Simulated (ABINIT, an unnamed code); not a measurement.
# A GW chain in ABINIT: GaS (P6_3/mmc), part 2 of 3

Aim: the G0W0 gap of GaS (P6_3/mmc) on PBE, step by step.

ABINIT 10.8.3; PBE and many-body steps on it, plane waves. Known limits of the many-body steps: not at the basis limit; no spin-orbit coupling; coarse k mesh.

So far. Step 2 (Ground state): The gap is indirect, with the least direct gap 0.06 eV higher.

### Step 3. Bands along the symmetry lines

Level of this step: DFT, PBE, plane waves, norm-conserving pseudopotentials (ABINIT).

The cheap functional maps the bands first; the places of the edges decide which points the dearer methods must see.

The input, run.abi:

```
acell 3*1.0 Angstrom
rprim 
  3.585000000019 -0.000000000004 0.000000000000
  -1.792500000006 3.104701072586 0.000000000000
  0.000000000000 0.000000000000 15.500000000000
ntypat 2
znucl 31 16
natom 8
typat 1 1 1 1 2 2 2 2
xred 
  0.333333333333 0.666666666667 0.170000000000
  0.666666666667 0.333333333333 0.670000000000
  0.333333333333 0.666666666667 0.330000000000
  0.666666666667 0.333333333333 0.830000000000
  0.333333333333 0.666666666667 0.600000000000
  0.666666666667 0.333333333333 0.100000000000
  0.333333333333 0.666666666667 0.900000000000
  0.666666666667 0.333333333333 0.400000000000
pp_dirpath "pseudos"
pseudos "Ga.upf, S.upf"
ecut 45
iscf -2
irdden 1
kptopt 0
nkpt 39
kpt 
  0.00000000 0.00000000 0.00000000
  0.12500000 0.00000000 0.00000000
  0.25000000 0.00000000 0.00000000
  0.37500000 0.00000000 0.00000000
  0.50000000 0.00000000 0.00000000
  0.45833333 0.08333333 0.00000000
  0.41666666 0.16666666 0.00000000
  0.37500000 0.25000000 0.00000000
  0.33333333 0.33333333 0.00000000
  0.25000000 0.25000000 0.00000000
  0.16666666 0.16666666 0.00000000
  0.08333333 0.08333333 0.00000000
  0.00000000 0.00000000 0.00000000
  0.00000000 0.00000000 0.12500000
  0.00000000 0.00000000 0.25000000
  0.00000000 0.00000000 0.37500000
  0.00000000 0.00000000 0.50000000
  0.12500000 0.00000000 0.50000000
  0.25000000 0.00000000 0.50000000
  0.37500000 0.00000000 0.50000000
  0.50000000 0.00000000 0.50000000
  0.45833333 0.08333333 0.50000000
  0.41666666 0.16666666 0.50000000
  0.37500000 0.25000000 0.50000000
  0.33333333 0.33333333 0.50000000
  0.25000000 0.25000000 0.50000000
  0.16666666 0.16666666 0.50000000
  0.08333333 0.08333333 0.50000000
  0.00000000 0.00000000 0.50000000
  0.50000000 0.00000000 0.50000000
  0.50000000 0.00000000 0.37500000
  0.50000000 0.00000000 0.25000000
  0.50000000 0.00000000 0.12500000
  0.50000000 0.00000000 0.00000000
  0.33333333 0.33333333 0.50000000
  0.33333333 0.33333333 0.37500000
  0.33333333 0.33333333 0.25000000
  0.33333333 0.33333333 0.12500000
  0.33333333 0.33333333 0.00000000
istwfk *1
nband 61
nbdbuf 2
tolwfr 1e-08
nstep 40
prtwf 0
prtvol 0
indata_prefix "in"
outdata_prefix "out"
tmpdata_prefix "tmp"
```

Run with:

```bash
> OMP_NUM_THREADS=1 mpirun -n 8 abinit run.abi > log
```

Numbers of over 12 decimals in the logs are rounded to 6 here.

Output:

```text
.Version 10.8.3 of ABINIT. v10.8.2 released Aug 2026.

 Symmetries : space group P6_3/m m c (#194); Bravais hP (primitive hexag.)
[... echo of the input left out ...]
== DATASET  1 ==================================================================
-   mpi_nproc: 8, omp_nthreads: 1 (-1 if OMP is not activated)

--- !DatasetInfo
iteration_state: {dtset: 1, }
dimensions: {natom: 8, nkpt: 39, mband: 61, nsppol: 1, nspinor: 1, nspden: 1, mpw: 16842, }
cutoff_energies: {ecut:  45.0, pawecutdg:  -1.0, }
electrons: {nelect:   1.08000000E+02, charge:   0.00000000E+00, occopt:   1.00000000E+00, tsmear:   1.00000000E-02, }

 Real(R)+Recip(G) space primitive vectors, cartesian coordinates (Bohr,Bohr^-1):
 R(1)=  6.7746682  0.0000000  0.0000000  G(1)=  0.1476087  0.0852219  0.0000000
 R(2)= -3.3873341  5.8670347  0.0000000  G(2)=  0.0000000  0.1704439  0.0000000
 R(3)=  0.0000000  0.0000000 29.2907550  G(3)=  0.0000000  0.0000000  0.0341405
 Unit cell volume ucvol=  1.1642259E+03 bohr^3
 Angles (23,13,12)=  9.00000000E+01  9.00000000E+01  1.20000000E+02 degrees

 getcut: wavevector=  0.0000  0.0000  0.0000  ngfft=  45  45 180
         ecut(hartree)=     45.000   => boxcut(ratio)=   2.03503

--- Pseudopotential description ------------------------------------------------
- Ga Generated using ONCVPSP code by D. R. Hamann
- 31.00000  21.00000  171031                  znucl, zion, pspdat
12 -101130 2 -1 1902                          pspcod,pspxc,lmax,lloc,mmax
     nproj     2     2     2
  pspatm : epsatm=   21.85474337
         --- l  ekb(1:nproj) -->
             0    4.962806   -1.220223
             1   -5.679278   -1.350476
             2  -10.596651   -3.839775
 pspatm: atomic psp has been read  and splines computed

- S Generated using ONCVPSP code by D. R. Hamann
- 16.00000   6.00000  220131                  znucl, zion, pspdat
12 -101130 2 -1 1148                          pspcod,pspxc,lmax,lloc,mmax
     nproj     2     2     2
  pspatm : epsatm=    9.04179067
         --- l  ekb(1:nproj) -->
[...]
pspatm: atomic psp has been read  and splines computed

--------------------------------------------------------------------------------

================================================================================
 prteigrs : about to open file out_EIG
 Non-SCF case, kpt    1 (  0.00000  0.00000  0.00000), residuals and eigenvalues=
  2.59E-09  2.36E-09  7.29E-09  2.86E-09  3.11E-09  8.54E-09  2.56E-09  3.77E-09
  2.70E-09  4.06E-09  5.68E-09  3.84E-09  3.64E-09  3.52E-09  5.36E-09  5.10E-09
  8.19E-09  4.43E-09  4.33E-09  5.88E-09  6.68E-09  6.63E-09  7.26E-09  9.30E-09
[...]
6.57E-09  3.63E-09  8.62E-09  5.27E-05  6.33E-09
 -5.1197E+00 -5.1197E+00 -5.1196E+00 -5.1196E+00 -3.3070E+00 -3.3070E+00
 -3.3069E+00 -3.3069E+00 -3.3069E+00 -3.3069E+00 -3.3069E+00 -3.3069E+00
[...]
2.3165E-01  2.5095E-01  2.8265E-01  2.8265E-01  3.2276E-01  3.2276E-01
  3.2900E-01

--- !ResultsGS
iteration_state: {dtset: 1, }
comment   : Summary of ground state results
lattice_vectors:
- [  6.7746682,  -0.0000000,   0.0000000, ]
- [ -3.3873341,   5.8670347,   0.0000000, ]
- [  0.0000000,   0.0000000,  29.2907550, ]
lattice_lengths: [   6.77467,    6.77467,   29.29075, ]
lattice_angles: [ 90.000,  90.000, 120.000, ] # degrees, (23, 13, 12)
lattice_volume:   1.1642259E+03
convergence: {deltae:  0.000E+00, res2:  0.000E+00, residm:  9.969E-09, diffor:  0.000E+00, }
etotal    :  -1.03744581E+03
entropy   :   0.00000000E+00
fermie    :   1.66354560E-01
cartesian_stress_tensor: null
pressure_GPa: null
xred      :
- [  3.3333E-01,   6.6667E-01,   1.7000E-01, Ga]
- [  6.6667E-01,   3.3333E-01,   6.7000E-01, Ga]
- [  3.3333E-01,   6.6667E-01,   3.3000E-01, Ga]
- [  6.6667E-01,   3.3333E-01,   8.3000E-01, Ga]
- [  3.3333E-01,   6.6667E-01,   6.0000E-01,  S]
- [  6.6667E-01,   3.3333E-01,   1.0000E-01,  S]
- [  3.3333E-01,   6.6667E-01,   9.0000E-01,  S]
- [  6.6667E-01,   3.3333E-01,   4.0000E-01,  S]
cartesian_forces: null
force_length_stats: {min: null, max: null, mean: null, }

 Integrated electronic density in atomic spheres:
 ------------------------------------------------
 Atom  Sphere_radius  Integrated_density
[...]
================================================================================

 ----iterations are completed or convergence reached----

 Mean square residual over all n,k,spin=   54.367E-10; max=  99.694E-10
 reduced coordinates (array xred) for    8 atoms
[...]
0.333333333333      0.666666666667      0.900000000000
       0.666666666667      0.333333333333      0.400000000000

 cartesian coordinates (angstrom) at end:
    1      2.33e-12     2.069801     2.635000
    2      1.792500     1.034900    10.385000
    3      2.33e-12     2.069801     5.115000
[...]
7      2.33e-12     2.069801    13.950000
    8      1.792500     1.034900     6.200000
 length scales=  1.889726125908  1.889726125908  1.889726125908 bohr
              =  1.000000000000  1.000000000000  1.000000000000 angstroms
 prteigrs : about to open file out_EIG
 Eigenvalues (hartree) for nkpt=  39  k points:
 kpt#   1, nband= 61, wtk=  1.00000, kpt=  0.0000  0.0000  0.0000 (reduced coord)
[...]
kpt#   2, nband= 61, wtk=  1.00000, kpt=  0.1250  0.0000  0.0000 (reduced coord)
[...]
kpt#   3, nband= 61, wtk=  1.00000, kpt=  0.2500  0.0000  0.0000 (reduced coord)
[...]
kpt#  38, nband= 61, wtk=  1.00000, kpt=  0.3333  0.3333  0.1250 (reduced coord)
[...]
0.28202    0.28202    0.32361    0.32361    0.33071
 kpt#  39, nband= 61, wtk=  1.00000, kpt=  0.3333  0.3333  0.0000 (reduced coord)
[...]
-0.10157   -0.10157   -0.07147   -0.07147   -0.01693   -0.00985   -0.00406    0.00468
   0.05495    0.05495    0.07941    0.07941    0.09451    0.09451    0.23165    0.25095
   0.28265    0.28265    0.32276    0.32276    0.32900

== END DATASET(S) ==============================================================
================================================================================

 -outvars: echo values of variables after computation  --------
            nband          61
             nkpt          39
          spgroup         194
 [... the other variables as echoed above ...]

 Calculation completed.
```

Numbers from this step:

```yaml
gap: 1.582 eV
k_of_the_valence_top: 0, 0, 0
k_of_the_conduction_bottom: 0.5, 0, 0
least_direct_gap: 1.644 eV
```

The gap is 1.582 eV, as in the run before at this level.

Electronic bands along the path, in eV, zero at the top of the highest filled band:

| point | band 51 | band 52 | band 53 | band 54 | band 55 | band 56 | band 57 | band 58 |
| --- | --- | --- | --- | --- | --- | --- | --- | --- |
| Γ | -1.45 | -1.42 | -1.42 | 0.00 | 1.64 | 2.35 | 2.84 | 3.05 |
| halfway | -2.22 | -2.06 | -1.00 | -0.59 | 2.36 | 2.76 | 2.79 | 2.88 |
| M | -2.58 | -2.37 | -2.19 | -1.64 | 1.58 | 1.68 | 2.07 | 2.36 |
| halfway | -2.69 | -2.24 | -2.15 | -1.64 | 2.26 | 2.28 | 2.47 | 3.08 |
| K | -2.37 | -2.37 | -1.95 | -1.95 | 1.78 | 2.30 | 3.16 | 3.16 |
| halfway | -2.65 | -2.31 | -0.95 | -0.77 | 2.96 | 3.12 | 3.20 | 3.34 |
| Γ | -1.45 | -1.42 | -1.42 | 0.00 | 1.64 | 2.35 | 2.84 | 3.05 |
| halfway | -1.43 | -1.43 | -1.22 | -0.23 | 1.80 | 2.28 | 2.87 | 3.01 |
| A | -1.45 | -1.45 | -0.73 | -0.73 | 2.09 | 2.09 | 2.93 | 2.93 |
| halfway | -2.11 | -2.11 | -0.74 | -0.74 | 2.51 | 2.51 | 2.85 | 2.85 |
| L | -2.58 | -2.58 | -1.91 | -1.91 | 1.79 | 1.79 | 2.04 | 2.04 |
| halfway | -2.43 | -2.43 | -1.85 | -1.85 | 2.27 | 2.27 | 2.74 | 2.74 |
| H | -2.55 | -2.55 | -1.84 | -1.84 | 2.00 | 2.00 | 3.06 | 3.06 |
| halfway | -2.71 | -2.71 | -0.82 | -0.82 | 3.06 | 3.06 | 3.25 | 3.25 |
| A | -1.45 | -1.45 | -0.73 | -0.73 | 2.09 | 2.09 | 2.93 | 2.93 |
| jump to L | -2.58 | -2.58 | -1.91 | -1.91 | 1.79 | 1.79 | 2.04 | 2.04 |
| halfway | -2.60 | -2.43 | -2.11 | -1.72 | 1.62 | 1.80 | 1.98 | 2.27 |
| M | -2.58 | -2.37 | -2.19 | -1.64 | 1.58 | 1.68 | 2.07 | 2.36 |
| jump to H | -2.55 | -2.55 | -1.84 | -1.84 | 2.00 | 2.00 | 3.06 | 3.06 |
| halfway | -2.46 | -2.46 | -1.89 | -1.89 | 1.84 | 2.20 | 3.11 | 3.11 |
| K | -2.37 | -2.37 | -1.95 | -1.95 | 1.78 | 2.30 | 3.16 | 3.16 |

### Step 4. Empty states on the mesh, 3×3×1 mesh, 422 bands

The sums over transitions need many empty states on a uniform mesh; this step solves for them.

The input, run.abi:

```
acell 3*1.0 Angstrom
rprim 
  3.585000000019 -0.000000000004 0.000000000000
  -1.792500000006 3.104701072586 0.000000000000
  0.000000000000 0.000000000000 15.500000000000
ntypat 2
znucl 31 16
natom 8
typat 1 1 1 1 2 2 2 2
xred 
  0.333333333333 0.666666666667 0.170000000000
  0.666666666667 0.333333333333 0.670000000000
  0.333333333333 0.666666666667 0.330000000000
  0.666666666667 0.333333333333 0.830000000000
  0.333333333333 0.666666666667 0.600000000000
  0.666666666667 0.333333333333 0.100000000000
  0.333333333333 0.666666666667 0.900000000000
  0.666666666667 0.333333333333 0.400000000000
pp_dirpath "pseudos"
pseudos "Ga.upf, S.upf"
ecut 45
ngkpt 3 3 1
nshiftk 1
shiftk 0 0 0
kptopt 1
chksymbreak 0
iscf -2
irdden 1
istwfk *1
nband 422
nbdbuf 38
tolwfr 1e-09
nstep 60
prtvol 0
indata_prefix "in"
outdata_prefix "out"
tmpdata_prefix "tmp"
```

Run with:

```bash
> OMP_NUM_THREADS=2 mpirun -n 3 abinit run.abi > log
```

Output:

```text
.Version 10.8.3 of ABINIT. v10.8.2 released Aug 2026.

 Symmetries : space group P6_3/m m c (#194); Bravais hP (primitive hexag.)
[... echo of the input left out ...]
== DATASET  1 ==================================================================
-   mpi_nproc: 3, omp_nthreads: 2 (-1 if OMP is not activated)

--- !DatasetInfo
iteration_state: {dtset: 1, }
dimensions: {natom: 8, nkpt: 3, mband: 422, nsppol: 1, nspinor: 1, nspden: 1, mpw: 16842, }
cutoff_energies: {ecut:  45.0, pawecutdg:  -1.0, }
electrons: {nelect:   1.08000000E+02, charge:   0.00000000E+00, occopt:   1.00000000E+00, tsmear:   1.00000000E-02, }

 Real(R)+Recip(G) space primitive vectors, cartesian coordinates (Bohr,Bohr^-1):
 R(1)=  6.7746682  0.0000000  0.0000000  G(1)=  0.1476087  0.0852219  0.0000000
 R(2)= -3.3873341  5.8670347  0.0000000  G(2)=  0.0000000  0.1704439  0.0000000
 R(3)=  0.0000000  0.0000000 29.2907550  G(3)=  0.0000000  0.0000000  0.0341405
 Unit cell volume ucvol=  1.1642259E+03 bohr^3
 Angles (23,13,12)=  9.00000000E+01  9.00000000E+01  1.20000000E+02 degrees

 getcut: wavevector=  0.0000  0.0000  0.0000  ngfft=  45  45 180
         ecut(hartree)=     45.000   => boxcut(ratio)=   2.03503

--- Pseudopotential description ------------------------------------------------
- Ga Generated using ONCVPSP code by D. R. Hamann
- 31.00000  21.00000  171031                  znucl, zion, pspdat
12 -101130 2 -1 1902                          pspcod,pspxc,lmax,lloc,mmax
     nproj     2     2     2
  pspatm : epsatm=   21.85474337
         --- l  ekb(1:nproj) -->
             0    4.962806   -1.220223
             1   -5.679278   -1.350476
             2  -10.596651   -3.839775
 pspatm: atomic psp has been read  and splines computed

- S Generated using ONCVPSP code by D. R. Hamann
- 16.00000   6.00000  220131                  znucl, zion, pspdat
12 -101130 2 -1 1148                          pspcod,pspxc,lmax,lloc,mmax
     nproj     2     2     2
  pspatm : epsatm=    9.04179067
         --- l  ekb(1:nproj) -->
[...]
pspatm: atomic psp has been read  and splines computed

--------------------------------------------------------------------------------

================================================================================
 prteigrs : about to open file out_EIG
 Non-SCF case, kpt    1 (  0.00000  0.00000  0.00000), residuals and eigenvalues=
  5.53E-10  6.75E-10  5.52E-10  5.29E-10  2.49E-10  2.30E-10  2.42E-10  2.08E-10
  2.22E-10  2.78E-10  2.67E-10  2.25E-10  1.92E-10  1.90E-10  2.00E-10  2.35E-10
  6.23E-11  5.59E-11  8.54E-10  7.91E-10  8.66E-10  8.89E-10  8.46E-10  7.44E-10
[...]
2.81E-04  1.52E-04  5.21E-04  1.11E-04  3.49E-04  1.22E-03
 -5.1197E+00 -5.1197E+00 -5.1196E+00 -5.1196E+00 -3.3070E+00 -3.3070E+00
 -3.3069E+00 -3.3069E+00 -3.3069E+00 -3.3069E+00 -3.3069E+00 -3.3069E+00
[...]
3.4593E+00  3.4596E+00  3.4611E+00  3.4724E+00  3.4758E+00  3.4894E+00
  3.4974E+00  3.5171E+00
 prteigrs : prtvol=0 or 1, do not print more k-points.

--- !ResultsGS
iteration_state: {dtset: 1, }
comment   : Summary of ground state results
lattice_vectors:
- [  6.7746682,  -0.0000000,   0.0000000, ]
- [ -3.3873341,   5.8670347,   0.0000000, ]
- [  0.0000000,   0.0000000,  29.2907550, ]
lattice_lengths: [   6.77467,    6.77467,   29.29075, ]
lattice_angles: [ 90.000,  90.000, 120.000, ] # degrees, (23, 13, 12)
lattice_volume:   1.1642259E+03
convergence: {deltae:  0.000E+00, res2:  0.000E+00, residm:  9.995E-10, diffor:  0.000E+00, }
etotal    :  -1.03744581E+03
entropy   :   0.00000000E+00
fermie    :   1.66354560E-01
cartesian_stress_tensor: null
pressure_GPa: null
xred      :
- [  3.3333E-01,   6.6667E-01,   1.7000E-01, Ga]
- [  6.6667E-01,   3.3333E-01,   6.7000E-01, Ga]
- [  3.3333E-01,   6.6667E-01,   3.3000E-01, Ga]
- [  6.6667E-01,   3.3333E-01,   8.3000E-01, Ga]
- [  3.3333E-01,   6.6667E-01,   6.0000E-01,  S]
- [  6.6667E-01,   3.3333E-01,   1.0000E-01,  S]
- [  3.3333E-01,   6.6667E-01,   9.0000E-01,  S]
- [  6.6667E-01,   3.3333E-01,   4.0000E-01,  S]
cartesian_forces: null
force_length_stats: {min: null, max: null, mean: null, }

 Integrated electronic density in atomic spheres:
 ------------------------------------------------
 Atom  Sphere_radius  Integrated_density
[...]
================================================================================

 ----iterations are completed or convergence reached----

 Mean square residual over all n,k,spin=   40.279E-11; max=  99.951E-11
 reduced coordinates (array xred) for    8 atoms
[...]
0.333333333333      0.666666666667      0.900000000000
       0.666666666667      0.333333333333      0.400000000000

 cartesian coordinates (angstrom) at end:
    1      2.33e-12     2.069801     2.635000
    2      1.792500     1.034900    10.385000
    3      2.33e-12     2.069801     5.115000
[...]
7      2.33e-12     2.069801    13.950000
    8      1.792500     1.034900     6.200000
 length scales=  1.889726125908  1.889726125908  1.889726125908 bohr
              =  1.000000000000  1.000000000000  1.000000000000 angstroms
 prteigrs : about to open file out_EIG
 Eigenvalues (hartree) for nkpt=   3  k points:
 kpt#   1, nband=422, wtk=  0.11111, kpt=  0.0000  0.0000  0.0000 (reduced coord)
[...]
3.28519    3.29170    3.32116    3.33800    3.33800    3.35007    3.35007    3.36910
   3.36910    3.37271    3.40890    3.41967    3.43610    3.44331    3.45932    3.45956
   3.46105    3.47237    3.47584    3.48937    3.49735    3.51707
 prteigrs : prtvol=0 or 1, do not print more k-points.

== END DATASET(S) ==============================================================
================================================================================

 -outvars: echo values of variables after computation  --------
            nband         422
             nkpt           3
          spgroup         194
 [... the other variables as echoed above ...]

 Calculation completed.
```

Numbers from this step:

```yaml
gap: 1.644 eV
k_of_the_valence_top: 0, 0, 0
k_of_the_conduction_bottom: 0, 0, 0
least_direct_gap: 1.644 eV
k_points_computed: 3
lowest_point_of_the_top_converged_band_above_the_valence_top: 81.1659 eV
```

On this mesh the gap is 1.644 eV. The earlier step found 1.582 eV, so this mesh misses an edge.

### Step 5. Screening, 3×3×1 mesh, 384 bands, screening to 217.7 eV

The RPA dielectric matrix is built and inverted for each q.

This step: RPA screening on PBE, plane waves, norm-conserving pseudopotentials.

Changes to run.abi since step 4:

```diff
@@ -26,10 +26,11 @@
 chksymbreak 0
-iscf -2
-irdden 1
 istwfk *1
-nband 422
-nbdbuf 38
-tolwfr 1e-09
-nstep 60
-prtvol 0
+occopt 1
+irdwfk 1
+optdriver 3
+nband 384
+ecuteps 8
+inclvkb 2
+awtr 1
+symchi 1
 indata_prefix "in"
```

Run with:

```bash
> OMP_NUM_THREADS=1 mpirun -n 8 abinit run.abi > log
```

Output:

```text
.Version 10.8.3 of ABINIT. v10.8.2 released Aug 2026.

 Symmetries : space group P6_3/m m c (#194); Bravais hP (primitive hexag.)
[... echo of the input left out ...]
== DATASET  1 ==================================================================
-   mpi_nproc: 8, omp_nthreads: 1 (-1 if OMP is not activated)

--- !DatasetInfo
iteration_state: {dtset: 1, }
dimensions: {natom: 8, nkpt: 3, mband: 384, nsppol: 1, nspinor: 1, nspden: 1, mpw: 16842, }
cutoff_energies: {ecut:  45.0, pawecutdg:  -1.0, }
electrons: {nelect:   1.08000000E+02, charge:   0.00000000E+00, occopt:   1.00000000E+00, tsmear:   1.00000000E-02, }

 SCREENING: Calculation of the susceptibility and dielectric matrices

 Based on a program developped by R.W. Godby, V. Olevano, G. Onida, and L. Reining.
 Incorporated in ABINIT by V. Olevano, G.-M. Rignanese, and M. Torrent.
.Using double precision arithmetic ; gwpc =  8

[... cell and pseudopotentials left out ...]
--------------------------------------------------------------------------------

 ==== K-mesh for the wavefunctions ====
 Number of points in the irreducible wedge :     3
[... list of points left out ...]
 Together with 24 symmetry operations and time-reversal symmetry
 yields     9 points in the full Brillouin Zone.

 ==== Q-mesh for the screening function ====
 Number of points in the irreducible wedge :     3
[... list of points left out ...]
 Together with 24 symmetry operations and time-reversal symmetry
 yields     9 points in the full Brillouin Zone.

 setmesh: FFT mesh size selected  =    27x   27x  128
          total number of points  =        93312

 vcoul_init : cutoff-mode = AUXILIARY_FUNCTION
 q-points for optical limit:   1
     1)      0.000010    0.000020    0.000030

- screening: taking advantage of time-reversal symmetry
- Maximum band index for partially occupied states nbvw = 54
- Remaining bands to be divided among processors   nbcw = 330
- Number of bands treated by each node ~41

 Number of electrons calculated from density =  108.0000; Expected =  108.0000
 average of density, n =  0.092766
 r_s =    1.3704
 omega_plasma =   29.3798 [eV]

 calculating chi0 at frequencies [eV] :
  1    0.000000E+00    0.000000E+00
  2    0.000000E+00    2.937980E+01

--------------------------------------------------------------------------------
  q-point number  1        q = ( 0.000000, 0.000000, 0.000000) [r.l.u.]
--------------------------------------------------------------------------------
[... chi0 elements left out ...]
 For q-point:  0.000010 0.000020 0.000030
  dielectric constant =   9.6427
  dielectric constant without local fields =  11.0593

  Average fulfillment of the sum rule on Im[epsilon] for q-point    1 :     48.31  [%]
[... wings left out ...]
  q-point number  2        q = ( 0.333333, 0.000000, 0.000000) [r.l.u.]
--------------------------------------------------------------------------------
[... chi0 elements left out ...]
  Average fulfillment of the sum rule on Im[epsilon] for q-point    2 :     46.37  [%]

 [... 1 further q-points ...]
```

This step gave:

- ε∞ with local fields, on this mesh, along the program's q direction: 9.643
- the same without local fields: 11.06
- plasma frequency: 29.38 eV
- plane waves in the screening matrix: 1279

Local fields lower ε∞ by 13 %. On a Γ-centred mesh this coarse the value itself is usually too large, while a short band sum pulls it down.

(Continued in part 3 of 3.)

[Paths, hosts, dates, memory and timing lines, banners, echoed tables and standing remarks are left out of the program output.]

[Logs are printed without paths, hosts, clocks, repeated set-up lines and the standing remarks that a program may print on its own settings, such as how far it seeks lower states.]

[Runs of the session that timed out or met a known fault of the program may be left out.]

[Hosts, paths, dates, database ids (printed as entryN), source tags and the programs' standing remarks are cut or masked in the printed files.]

[G0W0 gaps are taken among the corrected bands and points alone; a level outside them can change the order at an edge.]

[Where the unnamed code stands beside ABINIT at settings called matched, ABINIT's density can come from a denser mesh and the files from another edition; pairs whose starting gaps differed by over 0.03 eV were left out, so agreement reads better than it is.]
